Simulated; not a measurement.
# PbS (Galena, Fm-3m) under biaxial strain in the (001) plane

Aim: how do the optical modes of PbS (Galena, Fm-3m) shift and split under this strain?

Main program and level: unnamed code; DFT LDA, scalar-relativistic, plane waves, PAW; PAW set soft_1.

The database entry behind the starting cell differs from later determinations by our own check (about 0.1 % short), so it need not match the best structure at ambient conditions.

## 1. Starting point

It takes space group Fm-3m (No. 225, cubic). Conventional cell: a = 5.931 Å, b = 5.931 Å, c = 5.931 Å, α = 90.00°, β = 90.00°, γ = 90.00°. Nearest to S lie 6 Pb at 2.97 Å. Pb has 6 S at 2.97 Å nearest. Farther neighbours and most contacts between anions are not listed.

Coordinates:

```cif
data_structure
_symmetry_space_group_name_H-M 'Fm-3m'
_symmetry_Int_Tables_number 225
_cell_length_a 5.9315
_cell_length_b 5.9315
_cell_length_c 5.9315
_cell_angle_alpha 90.000
_cell_angle_beta 90.000
_cell_angle_gamma 90.000
_cell_volume 208.69
loop_
_atom_site_label
_atom_site_type_symbol
_atom_site_symmetry_multiplicity
_atom_site_Wyckoff_symbol
_atom_site_fract_x
_atom_site_fract_y
_atom_site_fract_z
_atom_site_occupancy
S1 S 4 b 0.50000 0.00000 0.00000 1
Pb1 Pb 4 a 0.00000 0.00000 0.00000 1
```

## 2. Bringing the structure to rest

The cell and atoms are relaxed, since residual forces and stress would shift the frequencies.

input.yaml

```yaml
crystal:
  lattice:
    - [0.0, 2.96575, 2.96575]
    - [2.96575, 0.0, 2.96575]
    - [2.96575, 2.96575, 0.0]
  atoms:
    - { symbol: S, position: [0.5, 0.5, 0.5] }
    - { symbol: Pb, position: [0.0, 0.0, 0.0] }
kpoints:
  mp_grid: { grid: [10, 10, 10] }
hamiltonian:
  xc: lda
  pseudopotentials: { kind: paw, paw: { folder: soft_1 }, xc_functional: pbe }
scf:
  occupations: { method: gaussian, width: 0.01 }
output:
  forces: true
  stress: true
  eigenvalues: true
  write_density: true
  write_potential: true
  elf: true
  volumetric_format: npy
relax:
  adjacent_minimum: "off"
  f_tol: 0.005
  max_steps: 80
  cell: { stress_tol: 0.05 }
```

Run with:

```
$ dft run input.yaml --threads 4 --pin off --max-ram 10240MiB --backend cpu --events-out ev --progress --plain --runs-dir out
```

Numbers of over 12 decimals in the logs are rounded to 6 here.

The program printed:

```text
Engine: dft, x86_64-unknown-linux-gnu
Pseudopotentials: kind: paw
Pseudopotential: S, paw, valence charge 6, recommended cutoff 420 eV (normal), soft_1/S.paw
Pseudopotential: Pb, paw, valence charge 14, recommended cutoff 420 eV (normal), soft_1/Pb.paw
Functional definition: SPW92
  exchange = slater_x
  correlation = pw_c
Crystal: 2 atoms, lattice volume = 52.172 Å³
Basis set: ecut = 420 eV, 965 PW (Γ)
Bands: 14, of which v1, the nominal top of the filled ones, is band 10 counted from 1 (9 counted from 0)
Symmetry: 48 space group operations
Space group: Fm-3m (ITA 225), of the structure as read, at distance tolerance 3.7e-5 Å
k-points: 47 of 1000
Non-local potential: S, projectors of the file, l = 0: 2, l = 1: 2, l = 2: 1
Non-local potential: Pb, projectors of the file, l = 0: 2, l = 1: 2, l = 2: 2, l = 3: 1
PAW form: soft (Blöchl's): semilocal exchange-correlation on the pseudo side does not see the compensation charge
PAW frozen core: S, regenerated for the run's functional, and the local potential with it (the file was generated under x = pbe(κ = 0.804, μ = 0.219515), c = pbe(β = 0.066725))
PAW frozen core: Pb, regenerated for the run's functional, and the local potential with it (the file was generated under x = pbe(κ = 0.804, μ = 0.219515), c = pbe(β = 0.066725))
PAW one-centre angular grid: S, 110 points (default); XC on 64 Gauss nodes
PAW one-centre angular grid: Pb, 590 points (default); XC on 64 Gauss nodes
Initial density: superposition of atomic densities (chi_scale 0.1, normalization cell, long waves kept (reshape's long-wave potential 0.00 eV rms))
Initial wavefunctions: pseudopotential atomic-orbital guess
Functional: x = slater, c = lda
SCF iter   1: F=—  HF=-12474.975595 eV  |F-HF|=—  |Δ(HF+E_count)|=         —  Δρ=2.79e-2  dr2=8.97e-1  ethr=3.10e-3  ⟨swp⟩=7.2  Hψ=4346  notcnv=0
preconditioner: auto → none  [insulator: Δε(μ)=0.628 eV  Ē_g=15.192 eV  σ=0.010 eV  W_gap=1.00  n_scr=14 (ndim 8)  ℏωp=23.0 eV  f_vac=0.000  D(μ)=0.00/eV (n_scr^D=0)  ε∞_Penn≈3.3]
SCF iter   2: F=—  HF=-12474.759611 eV  |F-HF|=—  |Δ(HF+E_count)|=   2.16e-1  Δρ=1.14e-2  dr2=1.31e-1  ethr=3.10e-3  ⟨swp⟩=2.2  Hψ=1220  notcnv=0
SCF iter   3: F=—  HF=-12474.724365 eV  |F-HF|=—  |Δ(HF+E_count)|=   3.52e-2  Δρ=1.66e-3  dr2=1.09e-3  ethr=6.57e-4  ⟨swp⟩=2.7  Hψ=1004  notcnv=0
SCF iter   4: F=—  HF=-12474.724241 eV  |F-HF|=—  |Δ(HF+E_count)|=   1.24e-4  Δρ=4.28e-4  dr2=5.24e-5  ethr=5.46e-6  ⟨swp⟩=2.6  Hψ=1703  notcnv=0
SCF iter   5: F=—  HF=-12474.724226 eV  |F-HF|=—  |Δ(HF+E_count)|=   1.49e-5  Δρ=1.01e-4  dr2=1.64e-6  ethr=2.62e-7  ⟨swp⟩=2.1  Hψ=1057  notcnv=0
SCF iter   6: F=-12474.724226 eV  HF=-12474.724226 eV  |F-HF|=4.01e-8  |Δ(HF+E_count)|=   3.06e-7  Δρ=6.73e-6  dr2=3.89e-8  ethr=5.00e-10  ⟨swp⟩=12.0  Hψ=5507  notcnv=0
SCF 1 converged in 6 iterations: F = -12474.724226 eV  dr2 = 3.89e-8
  Residual-converged pass: ⟨swp⟩=1.0  Hψ=848  notcnv=0  max |occ|·‖R‖ = 6.9e-9 eV (tolerance 1.0e-8 eV)  dr2=3.89e-8  dr2_onsite=5.12e-9  max |Δocc| = 9.6e-71
  greatest PAW one-centre occupation: 0.982 electrons in one spin orbital (limit 2), on the Pb atom at site 1 (counted from 0), in its partial waves of l = 2
relax step   1: F+E_penalty+E_count = -12474.72422607 eV  Δ(F+E_penalty+E_count) = +0.000e0 eV  max|allowed force component| = 4.109e-30 eV/Å  Δτ_max = 0.0000 Å  P = -2.577 GPa  Ω = 52.172 Å³  (6 SCF iters, dr2 threshold 1.00e-7 eV, accepted)
Crystal: 2 atoms, lattice volume = 48.569 Å³
Basis set: ecut = 420 eV, 941 PW (Γ)
Initial density: handed on by an earlier stage of this run
Initial wavefunctions: those handed on with the density
iter 1 solved again at ethr=9.21e-6 eV; its pass at ethr=3.10e-3 eV (dr2=1.84e-3 eV) is discarded
SCF iter   1: F=—  HF=-12474.735925 eV  |F-HF|=—  |Δ(HF+E_count)|=         —  Δρ=1.68e-3  dr2=1.62e-3  ethr=9.21e-6  ⟨swp⟩=3.1  Hψ=5881  notcnv=0
preconditioner: auto → none  [insulator: Δε(μ)=0.029 eV  Ē_g=15.556 eV  σ=0.010 eV  W_gap=0.96  n_scr=14 (ndim 8)  ℏωp=23.8 eV  f_vac=0.000  D(μ)=0.10/eV (n_scr^D=0)  ε∞_Penn≈3.3]
SCF iter   2: F=—  HF=-12474.735616 eV  |F-HF|=—  |Δ(HF+E_count)|=   3.09e-4  Δρ=7.56e-4  dr2=2.88e-4  ethr=8.09e-6  ⟨swp⟩=1.3  Hψ=685  notcnv=0
SCF iter   3: F=—  HF=-12474.735585 eV  |F-HF|=—  |Δ(HF+E_count)|=   3.07e-5  Δρ=1.20e-4  dr2=4.37e-6  ethr=1.44e-6  ⟨swp⟩=2.4  Hψ=867  notcnv=0
SCF iter   4: F=—  HF=-12474.735591 eV  |F-HF|=—  |Δ(HF+E_count)|=   5.89e-6  Δρ=2.47e-5  dr2=1.74e-7  ethr=2.19e-8  ⟨swp⟩=2.0  Hψ=1114  notcnv=0
iter 5 did not close the SCF: its close was put off for the readings that it lacked (scf_convergence_deferred on its scf_iter line)
SCF iter   5: F=-12474.735591 eV  HF=-12474.735591 eV  |F-HF|=8.77e-10  |Δ(HF+E_count)|=   4.35e-8  Δρ=6.44e-6  dr2=7.56e-9  ethr=8.71e-10  ⟨swp⟩=2.0  Hψ=1119  notcnv=0
SCF iter   6: F=-12474.735591 eV  HF=-12474.735591 eV  |F-HF|=1.16e-10  |Δ(HF+E_count)|=  1.06e-10  Δρ=8.51e-7  dr2=2.12e-10  ethr=3.78e-11  ⟨swp⟩=6.4  Hψ=3651  notcnv=0
SCF 2 converged in 6 iterations: F = -12474.735591 eV  dr2 = 2.12e-10
relax step   2: F+E_penalty+E_count = -12474.73559120 eV  Δ(F+E_penalty+E_count) = -1.137e-2 eV  max|allowed force component| = 1.956e-30 eV/Å  Δτ_max = 0.0000 Å  P = +1.836 GPa  Ω = 48.569 Å³  energy of the carried Pulay correction = +7.280e-4 eV  (6 SCF iters, dr2 threshold 2.00e-7 eV, accepted)
Crystal: 2 atoms, lattice volume = 50.006 Å³
iter 1 solved again at ethr=1.64e-6 eV; its pass at ethr=3.10e-3 eV (dr2=3.27e-4 eV) is discarded
SCF iter   1: F=—  HF=-12474.743197 eV  |F-HF|=—  |Δ(HF+E_count)|=         —  Δρ=6.57e-4  dr2=2.36e-4  ethr=1.64e-6  ⟨swp⟩=3.1  Hψ=5608  notcnv=0
preconditioner: auto → none  [insulator: Δε(μ)=0.073 eV  Ē_g=15.441 eV  σ=0.010 eV  W_gap=1.00  n_scr=14 (ndim 8)  ℏωp=23.5 eV  f_vac=0.000  D(μ)=0.00/eV (n_scr^D=0)  ε∞_Penn≈3.3]
SCF iter   2: F=—  HF=-12474.743169 eV  |F-HF|=—  |Δ(HF+E_count)|=   2.77e-5  Δρ=3.12e-4  dr2=4.83e-5  ethr=1.18e-6  ⟨swp⟩=1.0  Hψ=658  notcnv=0
SCF iter   3: F=—  HF=-12474.743166 eV  |F-HF|=—  |Δ(HF+E_count)|=   3.63e-6  Δρ=4.22e-5  dr2=3.83e-7  ethr=2.41e-7  ⟨swp⟩=2.6  Hψ=849  notcnv=0
iter 4 did not close the SCF: its close was put off for the readings that it lacked (scf_convergence_deferred on its scf_iter line)
SCF iter   4: F=-12474.743166 eV  HF=-12474.743166 eV  |F-HF|=2.46e-8  |Δ(HF+E_count)|=   1.22e-7  Δρ=6.60e-6  dr2=2.11e-8  ethr=1.91e-9  ⟨swp⟩=2.1  Hψ=1106  notcnv=0
iter 5 did not close the SCF: its close was put off for the readings that it lacked (scf_convergence_deferred on its scf_iter line)
SCF iter   5: F=-12474.743166 eV  HF=-12474.743166 eV  |F-HF|=7.91e-10  |Δ(HF+E_count)|=   1.16e-8  Δρ=2.22e-6  dr2=1.34e-9  ethr=1.05e-10  ⟨swp⟩=2.0  Hψ=1128  notcnv=0
SCF iter   6: F=-12474.743166 eV  HF=-12474.743166 eV  |F-HF|=1.27e-11  |Δ(HF+E_count)|=  3.77e-10  Δρ=3.42e-7  dr2=3.50e-11  ethr=6.71e-12  ⟨swp⟩=5.8  Hψ=3548  notcnv=0
SCF 3 converged in 6 iterations: F = -12474.743166 eV  dr2 = 3.50e-11
relax step   3: F+E_penalty+E_count = -12474.74316587 eV  Δ(F+E_penalty+E_count) = -7.575e-3 eV  max|allowed force component| = 3.862e-30 eV/Å  Δτ_max = 0.0000 Å  P = -0.065 GPa  Ω = 50.006 Å³  energy of the carried Pulay correction = +4.315e-4 eV  (6 SCF iters, dr2 threshold 2.00e-7 eV, accepted)
[...]
relax step   4: F+E_penalty+E_count = -12474.74318646 eV  Δ(F+E_penalty+E_count) = -2.059e-5 eV  max|allowed force component| = 1.427e-29 eV/Å  Δτ_max = 0.0000 Å  P = +0.001 GPa  Ω = 49.955 Å³  energy of the carried Pulay correction = +4.418e-4 eV  (6 SCF iters, accepted)
Initial wavefunctions: pseudopotential atomic-orbital guess (no wavefunctions were taken with the density)
iter 1 solved again at ethr=3.15e-7 eV; its pass at ethr=3.10e-3 eV (dr2=6.30e-5 eV) is discarded
SCF iter   1: F=—  HF=-12474.742769 eV  |F-HF|=—  |Δ(HF+E_count)|=         —  Δρ=6.70e-5  dr2=3.45e-7  ethr=3.15e-7  ⟨swp⟩=4.2  Hψ=6619  notcnv=0
preconditioner: auto → none  [insulator: Δε(μ)=0.072 eV  Ē_g=15.448 eV  σ=0.010 eV  W_gap=1.00  n_scr=14 (ndim 8)  ℏωp=23.5 eV  f_vac=0.000  D(μ)=0.00/eV (n_scr^D=0)  ε∞_Penn≈3.3]
SCF iter   2: F=—  HF=-12474.742767 eV  |F-HF|=—  |Δ(HF+E_count)|=   2.08e-6  Δρ=3.15e-5  dr2=6.42e-8  ethr=1.72e-9  ⟨swp⟩=2.3  Hψ=1094  notcnv=0
SCF iter   3: F=—  HF=-12474.742767 eV  |F-HF|=—  |Δ(HF+E_count)|=   3.48e-8  Δρ=5.80e-6  dr2=2.29e-9  ethr=3.21e-10  ⟨swp⟩=1.1  Hψ=674  notcnv=0
SCF iter   4: F=—  HF=-12474.742767 eV  |F-HF|=—  |Δ(HF+E_count)|=   1.25e-9  Δρ=3.54e-7  dr2=3.33e-11  ethr=1.14e-11  ⟨swp⟩=2.7  Hψ=1169  notcnv=0
iter 5 did not close the SCF: its close was put off for the readings that it lacked (scf_convergence_deferred on its scf_iter line)
SCF iter   5: F=-12474.742767 eV  HF=-12474.742767 eV  |F-HF|=1.82e-12  |Δ(HF+E_count)|=  1.09e-11  Δρ=5.16e-8  dr2=1.50e-12  ethr=1.00e-12  ⟨swp⟩=1.1  Hψ=669  notcnv=0
SCF iter   6: F=-12474.742767 eV  HF=-12474.742767 eV  |F-HF|=0.00e0  |Δ(HF+E_count)|=  1.82e-12  Δρ=1.83e-8  dr2=2.18e-13  ethr=1.00e-12  ⟨swp⟩=5.0  Hψ=2781  notcnv=0
SCF 5 converged in 6 iterations: F = -12474.742767 eV  dr2 = 2.18e-13
relax step   5: F+E_penalty+E_count = -12474.74276666 eV  Δ(F+E_penalty+E_count) = +4.198e-4 eV  max|allowed force component| = 1.144e-29 eV/Å  Δτ_max = 0.0000 Å  P = -0.003 GPa  Ω = 49.955 Å³  stress off target by 3.25e-3 GPa  SCF on the basis re-selected at this cell (its energy is not comparable with the rows above)  (6 SCF iters)
basis re-selected at this cell: Δ(F+E_penalty+E_count) = +4.198e-4 eV, ΔP = -0.004 GPa vs the last step (what re-selecting the basis moved, of the pressure what is left beyond the Pulay correction that the steps carried, after the strain that the cell walked since its last selection, with what the two solves' SCF thresholds leave and, on support functions, any second-order correction that the steps lacked; it is no m [...]
SCF converged after 6 iterations
Free energy (F): -12474.742767 eV
Harris-Foulkes:  -12474.742767 eV  (|F-HF|=0.00e0)
Internal energy: -12474.742767 eV  (E = F + TS)
E sigma→0 (E₀):  -12474.742767 eV
Fermi energy:    9.020118 eV
--- Per-component energies (eV) ---
  E_band       = -47.221066
  E_kinetic    = 398.735567
  E_local      = -1161.229255  (includes V_loc(G=0)·N_el)
  E_nonlocal   = 344.925863
  E_hartree    = 435.649782
  E_xc         = -293.763586
  E_vxc        = -223.145772  (∫ρ·V_xc dr)
  E_paw        = -10663.723827  (= ΣΔE_a)
  E_vpaw       = -277.807040  (= ΣTr[D̂ρ^β])
  E_aug_tail   = -0.000007  (compensation charges beyond the density's cutoff)
  E_ewald      = -1535.412879
  E_core_change = 0.075574  (= ΣΔE_core)
  E_smearing   = -0.000000  (= −TS)
  E_closure    = 0.000000  (closes the sum)
  Σ components = -12474.742767   (vs F -12474.742767, Δ=0.00e0)
--- Forces (eV/Å), atoms counted from 1 ---
  atom   1  S      0.00000000    -0.00000000     0.00000000
  atom   2  Pb    -0.00000000     0.00000000     0.00000000
  max |Σ_I F_I| component: 1.92e-29 eV/Å
--- Stress (GPa, compression-positive) ---
       -0.003247      -0.000000      -0.000000
       -0.000000      -0.003247       0.000000
       -0.000000       0.000000      -0.003247
  P = ⅓ Tr σ = -0.0032 GPa (-0.032 kbar)
--- Band table (eV; the first three rows and the last of 47) ---
  k-point 0: bands = [... 6 lower, 2.8976, 6.5877, 6.5877, 6.5877, 14.1542, 14.1542, 14.1542, 15.4778]
  k-point 1: bands = [... 6 lower, 2.5500, 6.6178, 6.6178, 6.8512, 13.1976, 13.5552, 13.5552, 15.4597]
  k-point 2: bands = [... 6 lower, 1.7491, 6.7057, 6.7057, 7.4063, 11.7931, 12.5181, 12.5181, 15.4660]
  k-point 46: bands = [... 6 lower, 0.7649, 3.8822, 4.4495, 7.4867, 11.4212, 13.2152, 13.8316, 16.2788]
--- Relaxed structure (4 steps of the walk, 4 accepted, 1 SCFs on fresh bases) ---
  F+E_penalty+E_count = -12474.74276666 eV   max|allowed force component| = 1.144e-29 eV/Å   (the final SCF, on the basis selected at the relaxed cell)
  cell:  # Å, volume = 49.9553 Å³
    - [0, 2.923146, 2.923146]
    - [2.923146, 0, 2.923146]
    - [2.923146, 2.923146, 0]
  atoms:
    - { symbol: S, position: [0.500000, 0.500000, 0.500000] }
    - { symbol: Pb, position: [0, 0, 0] }
```

Run time: 14 s. Hardware: 4 threads of Intel Xeon at 2.50GHz (Skylake/Cascade Lake), shared host; peak memory 0.37 GiB.

The steps of the relaxation:

| step | energy less that of the first step (eV) | largest force component (eV/Å) | pressure (GPa) | volume (Å³) |
| --- | --- | --- | --- | --- |
| 1 | 0.0000 | 0.0000 | -2.58 | 52.17 |
| 2 | -0.0114 | 0.0000 | 1.84 | 48.57 |
| 3 | -0.0189 | 0.0000 | -0.07 | 50.01 |
| 4 | -0.0190 | 0.0000 | 0.00 | 49.96 |
| 5* | -0.0185 | 0.0000 | 0.00 | 49.96 |

Relaxation steps marked * repeat the geometry before them on a plane-wave basis chosen anew for their cell, so energy and pressure can jump there.

Forces are held to the 48 operations that the run works with; a distortion that breaks them can't arise in this run.

| conventional cell, symmetrised | before | after | change |
| --- | --- | --- | --- |
| a (Å) | 5.931 | 5.846 | -1.4 % |
| b (Å) | 5.931 | 5.846 | -1.4 % |
| c (Å) | 5.931 | 5.846 | -1.4 % |
| volume (Å³/atom) | 26.09 | 24.98 | -4.2 % |

Final coordinates:

```cif
data_structure
_symmetry_space_group_name_H-M 'P 1'
_symmetry_Int_Tables_number 1
_cell_length_a 4.1340
_cell_length_b 4.1340
_cell_length_c 4.1340
_cell_angle_alpha 60.000
_cell_angle_beta 60.000
_cell_angle_gamma 60.000
_cell_volume 49.96
loop_
_atom_site_label
_atom_site_type_symbol
_atom_site_fract_x
_atom_site_fract_y
_atom_site_fract_z
_atom_site_occupancy
S1 S 0.50000 0.50000 0.50000 1
Pb2 Pb 0.00000 0.00000 0.00000 1
```

This step gave:

```
pressure          : -0.003247 GPa
volume per atom   : 24.98 Å³
gap on the k-mesh : 0.07230 eV
```

ELF in the ac plane of the conventional cell at fractional y = 0.000, with atoms of S and Pb within 0.2 Å of it. It is the smooth field of the valence electrons, not physical close to the nuclei.

Ten even steps from '0' (0.03) to '9' (0.82), each cell a mean:
```
0243499427962440
3442379989952344
4431157998631234
3210013443210122
6641012332201356
9984134444322699
6996244213423897
0696343001434982
2796244002434994
8995234434423799
9863123444311579
4321012232100134
3220135666410123
4432269999841344
1342389769962442
0143498206963430
```
Columns run along a (5.8 Å), rows up along c (5.8 Å), edges of the conventional cell, whose origin can differ from the input's. Atoms in or near the plane, at fractional coordinates: S at (0.50, 0.00), S at (0.00, 0.50), Pb at (0.00, 0.00), Pb at (0.50, 0.50).

Electrostatic potential energy in the ac plane of the conventional cell at fractional y = 0.000, with atoms of S and Pb within 0.2 Å of it. With pseudopotentials it is smooth inside the atoms' cores, unlike the true potential.

Values in eV, 16 rows by 16 columns, each cell a mean:
```
-29 -33 -20   3   9   4 -20 -32 -29 -30  -4   9   7  -8 -31 -31
-32 -27  -6   7  10   9  -3 -20 -24 -11   5  10   9   1 -19 -31
-10  -3   5  10  11  11   9   4   3   7  10  12  11   8   1  -8
  7   8  10  11  12  11  10   9   9  10  11  12  12  11   9   7
  8   9  11  12  11  10   7   3   2   5   9  11  12  12  10   9
 -7   1   9  11  10   5  -6 -20 -23 -14   1   9  11  10   5  -4
-32 -22   1   9   8  -3 -27 -33 -32 -32 -14   5  10   7 -11 -30
-24 -32  -7   8   7 -10 -32 -29 -27 -32 -23   2   9   3 -24 -29
-29 -30  -4   9   7  -8 -31 -31 -29 -33 -20   3   9   4 -20 -32
-24 -11   5  10   9   1 -19 -31 -32 -27  -6   7  10   9  -3 -20
  3   7  10  12  11   8   1  -8 -10  -3   5  10  11  11   9   4
  9  10  11  12  12  11   9   7   7   8  10  11  12  11  10   9
  2   5   9  11  12  12  10   9   8   9  11  12  11  10   7   3
-23 -14   1   9  11  10   5  -4  -7   1   9  11  10   5  -6 -20
-32 -32 -14   5  10   7 -11 -30 -32 -22   1   9   8  -3 -27 -33
-27 -32 -23   2   9   3 -24 -29 -24 -32  -7   8   7 -10 -32 -29
```
Columns run along a (5.8 Å; values clipped at the 3rd and 97th percentile), rows up along c (5.8 Å), edges of the conventional cell, whose origin can differ from the input's. Atoms in or near the plane, at fractional coordinates: S at (0.50, 0.00), S at (0.00, 0.50), Pb at (0.00, 0.00), Pb at (0.50, 0.50).

Valence density in the ac plane of the conventional cell at fractional y = 0.000, with atoms of S and Pb within 0.2 Å of it. It is the smooth field of the valence electrons, not physical close to the nuclei.

Ten even steps from '0' (0.1 e/Å³) to '9' (7.3 e/Å³), each cell a mean:
```
8510001101000037
4200000111000013
1000000000000000
0000000000000000
0000000000000000
1000000121000000
1100002563100011
0110014896200010
0100003785100011
1100001342000001
0000000010000000
0000000000000000
0000000000000000
2100000010000001
6310001111000025
9620001001100148
```
Columns run along a (5.8 Å), rows up along c (5.8 Å), edges of the conventional cell, whose origin can differ from the input's. Atoms in or near the plane, at fractional coordinates: S at (0.50, 0.00), S at (0.00, 0.50), Pb at (0.00, 0.00), Pb at (0.50, 0.50).

In this step the volume went from 26.09 to 24.98 Å³/atom.

## 3. Tight relaxation

Phonons need small forces and stress, so the relaxation is finished with tight tolerances on 12×12×12 k points.

input.yaml, the sections that differ from step 2:

```yaml
crystal:
  lattice:
    - [0.0, 2.9231464799, 2.9231464799]
    - [2.9231464799, 0.0, 2.9231464799]
    - [2.9231464799, 2.9231464799, 0.0]
  atoms:
    - { symbol: S, position: [0.5, 0.5, 0.5] }
    - { symbol: Pb, position: [0.0, 0.0, 0.0] }
kpoints:
  mp_grid: { grid: [12, 12, 12] }
output:
  forces: true
  stress: true
  eigenvalues: true
relax:
  adjacent_minimum: "off"
  f_tol: 0.001
  max_steps: 60
  cell: { stress_tol: 0.01 }
# hamiltonian, scf: as in step 2
```

The program printed:

```text
[...]
Crystal: 2 atoms, lattice volume = 49.955 Å³
Basis set: ecut = 420 eV, 941 PW (Γ)
Bands: 14, of which v1, the nominal top of the filled ones, is band 10 counted from 1 (9 counted from 0)
Symmetry: 48 space group operations
[...]
k-points: 72 of 1728
[...]
k-point 71: bands = [... 6 lower, 0.7003, 4.1554, 4.1554, 7.8581, 10.9790, 13.5209, 13.5209, 17.0726]
--- Relaxed structure (1 steps of the walk, 1 accepted, 1 SCFs on fresh bases) ---
[...]
cell:  # Å, volume = 49.9553 Å³
    - [0.0, 2.9231464799, 2.9231464799]
    - [2.9231464799, 0.0, 2.9231464799]
    - [2.9231464799, 2.9231464799, 0.0]
  atoms:
    - { symbol: S, position: [0.5, 0.5, 0.5] }
    - { symbol: Pb, position: [0.0, 0.0, 0.0] }
[key lines of the parts left out:]
SCF converged after 9 iterations
Free energy (F): -12474.742618 eV
Fermi energy:    9.020207 eV
P = ⅓ Tr σ = -0.0018 GPa (-0.018 kbar)
```

It took 9.3 s on 4 threads; peak memory 0.38 GiB; 15 s of CPU time.

Little changed from the start: no atom moved by 0.005 Å and no cell edge by 0.1 %.

Numbers from this step:

```
pressure          : -0.001836 GPa
gap on the k-mesh : 0.07218 eV
```

The forces vanish by symmetry and the pressure is -0.002 GPa, within the tolerances set. The cell now holds 24.98 Å³/atom.

(Continued in part 2 of 2.)

[Logs are printed without paths, hosts, clocks, repeated set-up lines and the standing remarks that a program may print on its own settings, such as how far it seeks lower states.]

[Hosts, paths, dates, database ids (printed as entryN), source tags and the programs' standing remarks are cut or masked in the printed files.]
